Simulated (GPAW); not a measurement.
# A GW run on CdSe (F-43m) in GPAW, with inputs changed

Aim: change inputs of a GW run on CdSe (F-43m) and see what moves.

Method: PBE and many-body steps on it, plane waves, in GPAW 26.7.0.

**1. The structure**

It takes space group F-43m (No. 216, cubic). The conventional cell has a = 6.141 Å, b = 6.141 Å, c = 6.141 Å, α = 90.00°, β = 90.00°, γ = 90.00°. Cd has 4 Se at 2.66 Å nearest. Se has 4 Cd at 2.66 Å nearest. Farther neighbours and most contacts between anions are not listed.

Coordinates:

```xyz
2
Lattice="0.0000 3.0703 3.0703 3.0703 0.0000 3.0703 3.0703 3.0703 0.0000" Properties=species:S:1:pos:R:3 pbc="T T T"
Cd    0.0000    0.0000    0.0000
Se    4.6054    4.6054    4.6054
```

The cell and positions are those that the Materials Project relaxed with its own functionals (PBE, PBE+U or r2SCAN), kept fixed.

**2. Base**

This step: GPAW 26.7.0; G0W0 on PBE, plane waves, PAW.

G0W0 replaces the xc potential by the self-energy, built once from these orbitals. Only a window of levels is corrected, while the sums run over the empty bands that the input names.

Input file run.py:

```python
import json
import numpy as np
from gpaw.mpi import world
from gpaw.response.g0w0 import G0W0

gw = G0W0('full.gpw',
    filename='gw',
    kpts=[0],
    bands=(7, 11),
    ecut=90,
    nbands=112,
    integrate_gamma='WS',
    ppa=True)
gw.calculate()
res = {mode: {k: v for k, v in r.items() if k != 'sigma_eskwn'}
       for mode, r in gw.all_results.items()}

if world.rank == 0:
    with open('result.json', 'w') as f:
        json.dump(res, f, default=lambda x: x.tolist())
```

On the command line:

```
$ mpirun -n 4 gpaw python run.py
```

Numbers of over 12 decimals in the logs are rounded to 6 here.

Log:

```text
Using integrator: PointIntegrator
FrequencyGridDescriptor(from 0.000+0.000j to 0.000+27.211j eV, 2 points)
Nonperiodic BCs:  [False False False]
Using integrator: PointIntegrator
FrequencyGridDescriptor(from 0.000+0.000j to 0.000+27.211j eV, 2 points)
Nonperiodic BCs:  [False False False]
  ___  _ _ _
 |   || | | |
 | | || | | |
 |__ ||_____|
 |___|

BZ k-points: Symmetries present (total): 24

  [... matrices ...]
64 k-points: 4 x 4 x 4 Monkhorst-Pack grid + [1/8,1/8,1/8]
8 k-points in the irreducible part of the Brillouin zone
       k-points in crystal coordinates                weights
   0:     0.00000000    0.00000000    0.00000000          1/64
   1:     0.25000000    0.25000000    0.00000000          6/64
   2:     0.25000000    0.25000000    0.25000000          8/64
   3:     0.50000000    0.25000000   -0.25000000          6/64
   4:     0.50000000    0.25000000    0.25000000         12/64
   5:     0.50000000    0.50000000    0.00000000          3/64
   6:     0.50000000    0.50000000    0.25000000         24/64
   7:     0.50000000    0.50000000    0.50000000          4/64

Distributing spins, k-points and bands (1 x 1 x 4) over 4 processes
Number of blocks: 1

Quasi particle states:
k-points (IBZ indices): [0]
Band range: (7, 11)
  [... matrices ...]
Computational parameters:
Plane wave cut-off: 90 eV
Number of bands: 112
Coulomb cutoff: None
Broadening: 0.1 eV

fxc modes: GW
Kernel: RPA
Using Godby-Needs plasmon-pole approximation:
  Fitting energy: i*E0, E0 = 1.000 Hartree
Summing all q:

Calculating screened Coulomb potential
No Coulomb truncation
FrequencyGridDescriptor(from 0.000+0.000j to 0.000+27.211j eV, 2 points)
Removing empty qpoint cache files...

Calculating chi0 body with:
    Ground state adapter containing:
    Number of spins: 1
    Number of kpoints: 64
    Number of irreducible kpoints: 8
    Number of completely occupied states: 9
    Number of partially occupied states: 9
    Occupied states memory: 1.8984375 M / cpu

    Linear response parametrization:
    q_c: [0.0, 0.0, 0.0]
    Number of frequency points: 2
    Planewave cutoff: 90.0
    Number of bands: 112
    Number of planewaves: 113
    Broadening (eta): 1e-06
    comm.size: 4
    kncomm.size: 4
    blockcomm.size: 1

    Memory estimate of potentially large arrays:
        chi0_wGG: 0.389679 M / cpu
Integrating chi0 body.

Symmetries of q_c:
    Direct symmetries (Uq -> q): 24
    Indirect symmetries (TUq -> q): 24
In total 48 allowed symmetries.

  [... matrices ...]
8 groups of equivalent kpoints. 87.5% reduction.

Integral kind: response function
Integrating chi0 head and wings.

Symmetries of q_c:
    Direct symmetries (Uq -> q): 24
    Indirect symmetries (TUq -> q): 24
In total 48 allowed symmetries.

  [... matrices ...]
8 groups of equivalent kpoints. 87.5% reduction.

Integral kind: response function wings

Calculating chi0 body with:
    Ground state adapter containing:
    Number of spins: 1
    Number of kpoints: 64
    Number of irreducible kpoints: 8
    Number of completely occupied states: 9
    Number of partially occupied states: 9
    Occupied states memory: 1.8984375 M / cpu

    Linear response parametrization:
[... the further q-points ...]

Results:
f:      Occupation numbers
eps:     KS-eigenvalues [eV]
vxc:     KS vxc [eV]
exx:     Exact exchange [eV]
sigma:   Self-energies [eV]
dsigma:  Self-energy derivatives
Z:       Renormalization factors
qp:      QP-energies [eV]

k-point 0 (0): (0.000, 0.000, 0.000)                GW
band       f     eps     vxc     exx   sigma  dsigma       Z      qp
                                                                   GW
   7   1.000   3.338 -17.244 -19.780   1.992  -0.273   0.786   2.910
   8   1.000   3.338 -17.244 -19.780   1.992  -0.273   0.786   2.910
   9   0.000   3.880 -12.616  -8.985  -3.317  -0.239   0.807   4.134
  10   0.000   9.246 -11.024  -6.476  -4.207  -0.248   0.801   9.520
```

Run time: 29 s. Hardware: 4 MPI ranks of Intel Xeon 6975P-C (Granite Rapids), shared host; peak memory 1.3 GiB; 1.9 min of CPU time.

This step gave:

```
G0W0 gap on the points computed              : 1.224 eV
least direct G0W0 gap on the computed points : 1.224 eV
Z at the valence top                         : 0.7855
Z at the conduction bottom                   : 0.8074
starting gap on the mesh                     : 0.5427 eV
k of the valence top                         : 0, 0, 0
k of the conduction bottom                   : 0, 0, 0
```

The gap on the mesh goes from 0.54 eV to 1.22 eV, a correction of +0.68 eV.

**3. Fit frequency of the plasmon pole**

run.py, as its differences from that of step 2:

```diff
@@ -9,6 +9,7 @@
     bands=(7, 11),
-    ecut=90,
-    nbands=112,
+    ecut=120,
+    nbands=172,
     integrate_gamma='WS',
-    ppa=True)
+    ppa=True,
+    E0=50.0)
 gw.calculate()
```

On the command line:

```
$ mpirun -n 4 gpaw python run.py
```

Log:

```text
Using integrator: PointIntegrator
FrequencyGridDescriptor(from 0.000+0.000j to 0.000+50.000j eV, 2 points)
Nonperiodic BCs:  [False False False]
Using integrator: PointIntegrator
FrequencyGridDescriptor(from 0.000+0.000j to 0.000+50.000j eV, 2 points)
Nonperiodic BCs:  [False False False]
  ___  _ _ _
 |   || | | |
 | | || | | |
 |__ ||_____|
 |___|

BZ k-points: Symmetries present (total): 24

  [... matrices ...]
64 k-points: 4 x 4 x 4 Monkhorst-Pack grid + [1/8,1/8,1/8]
8 k-points in the irreducible part of the Brillouin zone
       k-points in crystal coordinates                weights
   0:     0.00000000    0.00000000    0.00000000          1/64
   1:     0.25000000    0.25000000    0.00000000          6/64
   2:     0.25000000    0.25000000    0.25000000          8/64
[...]
6:     0.50000000    0.50000000    0.25000000         24/64
   7:     0.50000000    0.50000000    0.50000000          4/64

Distributing spins, k-points and bands (1 x 1 x 4) over 4 processes
Number of blocks: 1

Quasi particle states:
k-points (IBZ indices): [0]
Band range: (7, 11)
  [... matrices ...]
Computational parameters:
Plane wave cut-off: 120 eV
Number of bands: 172
Coulomb cutoff: None
Broadening: 0.1 eV

fxc modes: GW
Kernel: RPA
Using Godby-Needs plasmon-pole approximation:
  Fitting energy: i*E0, E0 = 1.837 Hartree
Summing all q:

Calculating screened Coulomb potential
No Coulomb truncation
FrequencyGridDescriptor(from 0.000+0.000j to 0.000+50.000j eV, 2 points)
Removing empty qpoint cache files...

Calculating chi0 body with:
    Ground state adapter containing:
    Number of spins: 1
    Number of kpoints: 64
    Number of irreducible kpoints: 8
    Number of completely occupied states: 9
    Number of partially occupied states: 9
    Occupied states memory: 1.8984375 M / cpu

    Linear response parametrization:
    q_c: [0.0, 0.0, 0.0]
    Number of frequency points: 2
    Planewave cutoff: 120.0
    Number of bands: 172
    Number of planewaves: 169
    Broadening (eta): 1e-06
    comm.size: 4
    kncomm.size: 4
    blockcomm.size: 1

    Memory estimate of potentially large arrays:
        chi0_wGG: 0.871613 M / cpu
Integrating chi0 body.

Symmetries of q_c:
    Direct symmetries (Uq -> q): 24
    Indirect symmetries (TUq -> q): 24
In total 48 allowed symmetries.

  [... matrices ...]
8 groups of equivalent kpoints. 87.5% reduction.

Integral kind: response function
Integrating chi0 head and wings.

Symmetries of q_c:
    Direct symmetries (Uq -> q): 24
    Indirect symmetries (TUq -> q): 24
In total 48 allowed symmetries.

  [... matrices ...]
8 groups of equivalent kpoints. 87.5% reduction.

Integral kind: response function wings

Calculating chi0 body with:
    Ground state adapter containing:
    Number of spins: 1
    Number of kpoints: 64
    Number of irreducible kpoints: 8
    Number of completely occupied states: 9
    Number of partially occupied states: 9
    Occupied states memory: 1.8984375 M / cpu

    Linear response parametrization:
[... the further q-points ...]

Results:
f:      Occupation numbers
eps:     KS-eigenvalues [eV]
vxc:     KS vxc [eV]
exx:     Exact exchange [eV]
sigma:   Self-energies [eV]
dsigma:  Self-energy derivatives
Z:       Renormalization factors
qp:      QP-energies [eV]

k-point 0 (0): (0.000, 0.000, 0.000)                GW
band       f     eps     vxc     exx   sigma  dsigma       Z      qp
                                                                   GW
   7   1.000   3.338 -17.244 -19.780   1.741  -0.251   0.799   2.702
   8   1.000   3.338 -17.244 -19.780   1.741  -0.251   0.799   2.702
   9   0.000   3.880 -12.616  -8.985  -3.504  -0.220   0.819   3.984
  10   0.000   9.246 -11.024  -6.476  -4.395  -0.229   0.814   9.371
```

Elapsed: 49 s, on 4 MPI ranks; peak memory 1.3 GiB.

This step gave:

* G0W0 gap on the points computed: 1.282 eV
* least direct G0W0 gap on the computed points: 1.282 eV
* Z at the valence top: 0.7991
* Z at the conduction bottom: 0.8195
* starting gap on the mesh: 0.5427 eV
* k of the valence top: 0, 0, 0
* k of the conduction bottom: 0, 0, 0

Against G0W0 in GPAW (4×4×4 mesh, 112 bands, screening to 90 eV, Godby-Needs plasmon pole), the gap moves by +0.058 eV.

**4. No empty band in the sums**

run.py, as its differences from that of step 3:

```diff
@@ -10,6 +10,5 @@
     ecut=120,
-    nbands=172,
+    nbands=9,
     integrate_gamma='WS',
-    ppa=True,
-    E0=50.0)
+    ppa=True)
 gw.calculate()
```

On the command line:

```
$ mpirun -n 4 gpaw python run.py
```

Log:

```text
Using integrator: PointIntegrator
FrequencyGridDescriptor(from 0.000+0.000j to 0.000+27.211j eV, 2 points)
Nonperiodic BCs:  [False False False]
Using integrator: PointIntegrator
FrequencyGridDescriptor(from 0.000+0.000j to 0.000+27.211j eV, 2 points)
Nonperiodic BCs:  [False False False]
  ___  _ _ _
 |   || | | |
 | | || | | |
 |__ ||_____|
 |___|

BZ k-points: Symmetries present (total): 24

  [... matrices ...]
64 k-points: 4 x 4 x 4 Monkhorst-Pack grid + [1/8,1/8,1/8]
8 k-points in the irreducible part of the Brillouin zone
       k-points in crystal coordinates                weights
   0:     0.00000000    0.00000000    0.00000000          1/64
   1:     0.25000000    0.25000000    0.00000000          6/64
   2:     0.25000000    0.25000000    0.25000000          8/64
[...]
6:     0.50000000    0.50000000    0.25000000         24/64
   7:     0.50000000    0.50000000    0.50000000          4/64

Distributing spins, k-points and bands (1 x 1 x 4) over 4 processes
Number of blocks: 1

Quasi particle states:
k-points (IBZ indices): [0]
Band range: (7, 11)
  [... matrices ...]
Computational parameters:
Plane wave cut-off: 120 eV
Number of bands: 9
Coulomb cutoff: None
Broadening: 0.1 eV

fxc modes: GW
Kernel: RPA
Using Godby-Needs plasmon-pole approximation:
  Fitting energy: i*E0, E0 = 1.000 Hartree
Summing all q:

Calculating screened Coulomb potential
No Coulomb truncation
FrequencyGridDescriptor(from 0.000+0.000j to 0.000+27.211j eV, 2 points)
Removing empty qpoint cache files...

Calculating chi0 body with:
    Ground state adapter containing:
    Number of spins: 1
    Number of kpoints: 64
    Number of irreducible kpoints: 8
    Number of completely occupied states: 9
    Number of partially occupied states: 9
    Occupied states memory: 1.8984375 M / cpu

    Linear response parametrization:
    q_c: [0.0, 0.0, 0.0]
    Number of frequency points: 2
    Planewave cutoff: 120.0
    Number of bands: 9
    Number of planewaves: 169
    Broadening (eta): 1e-06
    comm.size: 4
    kncomm.size: 4
    blockcomm.size: 1

    Memory estimate of potentially large arrays:
        chi0_wGG: 0.871613 M / cpu
Integrating chi0 body.

Symmetries of q_c:
    Direct symmetries (Uq -> q): 24
    Indirect symmetries (TUq -> q): 24
In total 48 allowed symmetries.

  [... matrices ...]
8 groups of equivalent kpoints. 87.5% reduction.

Integral kind: response function
Integrating chi0 head and wings.

Symmetries of q_c:
    Direct symmetries (Uq -> q): 24
    Indirect symmetries (TUq -> q): 24
In total 48 allowed symmetries.

  [... matrices ...]
8 groups of equivalent kpoints. 87.5% reduction.

Integral kind: response function wings

Calculating chi0 body with:
    Ground state adapter containing:
    Number of spins: 1
    Number of kpoints: 64
    Number of irreducible kpoints: 8
    Number of completely occupied states: 9
    Number of partially occupied states: 9
    Occupied states memory: 1.8984375 M / cpu

    Linear response parametrization:
[... the further q-points ...]

Results:
f:      Occupation numbers
eps:     KS-eigenvalues [eV]
vxc:     KS vxc [eV]
exx:     Exact exchange [eV]
sigma:   Self-energies [eV]
dsigma:  Self-energy derivatives
Z:       Renormalization factors
qp:      QP-energies [eV]

k-point 0 (0): (0.000, 0.000, 0.000)                GW
band       f     eps     vxc     exx   sigma  dsigma       Z      qp
                                                                   GW
   7   1.000   3.338 -17.244 -19.780     nan     nan     nan     nan
   8   1.000   3.338 -17.244 -19.780     nan     nan     nan     nan
   9   0.000   3.880 -12.616  -8.985     nan     nan     nan     nan
  10   0.000   9.246 -11.024  -6.476     nan     nan     nan     nan
```

It took 12 s on 4 MPI ranks; peak memory 1.1 GiB; 48 s of CPU time.

The run ended normally, though the input holds a fault or crude settings.

The fault put into this input: no empty band in the sums.

**5. The runs together**

Times are wall times on 4 MPI ranks of Intel Xeon 6975P-C (Granite Rapids), shared host, good to a factor of about two.

```tsv
run	mesh	bands	screening cutoff (eV)	DFT gap (eV)	gap on the mesh (eV)	direct (eV)	time
base	4×4×4	112	90	0.543	1.224	1.224	29 s
fit frequency of the plasmon pole	4×4×4	172	120	0.543	1.282	1.282	49 s
```

**6. Results**

* base: 1.224 eV
* fit frequency of the plasmon pole: 1.282 eV
* known limits: not at the basis limit; no spin-orbit coupling; coarse k mesh

Fit frequency of the plasmon pole: +0.058 eV against base (keys changed: ecut_chi, nbands and E0; the shift is their joint effect). Bands and cutoff are finite, so the gap is not at the basis limit. The miss can reach some tenths of an eV and take either sign; the mesh is an error of its own. These stock PAW sets were not made for GW; the filled d or f shell of Se lies in the frozen core, which bears on start and correction. In the G0W0 runs levels were corrected at 1 k point alone, so a gap called «on the mesh» is the least over those, and an edge elsewhere would be missed. The 4×4×4 mesh is coarse for this cell, which bears on the long-range parts of exchange and screening. The many-body steps are scalar-relativistic: spin-orbit coupling is not in them.

[Paths, hosts, dates, memory and timing lines, banners, echoed tables and standing remarks are left out of the program output.]

[Logs are printed without paths, hosts, clocks, repeated set-up lines and the standing remarks that a program may print on its own settings, such as how far it seeks lower states.]

[Runs of the session that timed out or met a known fault of the program may be left out.]

[Hosts, paths, dates, database ids (printed as entryN), source tags and the programs' standing remarks are cut or masked in the printed files.]
